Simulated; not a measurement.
Entries from a set of simulations; values are calculated unless marked as measured.

### Ba2FeMoO6: which magnetic order is lowest

The structure is cubic, space group Fm-3m (No. 225). The conventional cell has a = 8.069 Å, b = 8.069 Å, c = 8.069 Å, α = 90.00°, β = 90.00°, γ = 90.00°. Nearest to Ba lie 12 O at 2.85 Å. Fe has 6 O at 2.07 Å nearest. Nearest to Mo lie 6 O at 1.96 Å. Nearest to O lie 1 Mo at 1.96 Å and 1 Fe at 2.07 Å and 4 Ba at 2.85 Å. Farther neighbours and most contacts between anions are not listed.

```yaml
method: PBE with U = 4.5 eV on Fe d and U = 2 eV on Mo d; plane-wave spin-polarised DFT, collinear, PAW, self-consistent single point; PAW set soft_1 (and 2 further levels or steps)
program: unnamed code
settings_of_one_run: cutoff 420 eV, 6×6×6 k-mesh, Fermi-Dirac occupations, smearing width 0.05 eV, start orbitals atoms, PAW set soft 1
cost: 3 runs, 16 min in all on 8 threads of Arm Neoverse V1, shared host (the runs of this entry)
notes: The run is spin-polarised, with a total moment of 4.00 μB a cell. The program’s warnings: reached outside group. Functional: PBE with U = 4.5 eV on Fe d and U = 2 eV on Mo d. The cell is a database entry; whether it is the phase that this substance takes at low temperature was not checked, so the results belong to this structure alone.
lowest_state_found: ferromagnetic (initial ferro ++)
largest_site_moment_in_that_state: 3.44 μB
net_moment_a_cell_in_that_state: 4 μB
```

Of the runs that finished, the ferromagnetic state from the start «ferro ++» lies lowest, with moments up to 3.44 μB. A coupling run on the lowest state with moments reads a negative rotation (-15 meV a cell at q = (0.00, 0.00, -0.50) of its cell, a point of a coarse mesh), so another order, collinear or not, may lie lower; for orders in the ranking the self-consistent energies outweigh this reading.

[Logs and program files are shortened in this print: banners, set-up blocks, solver, clock and traceback lines can be left out without a mark of their own.]

[Logs are printed without paths, hosts, clocks, repeated set-up lines and the standing remarks that a program may print on its own settings, such as how far it seeks lower states.]

[Hosts, paths, dates, database ids (printed as entryN), source tags and the programs' standing remarks are cut or masked in the printed files.]

[Where a cell is said to come from a database of computed structures, the database is the Materials Project.]
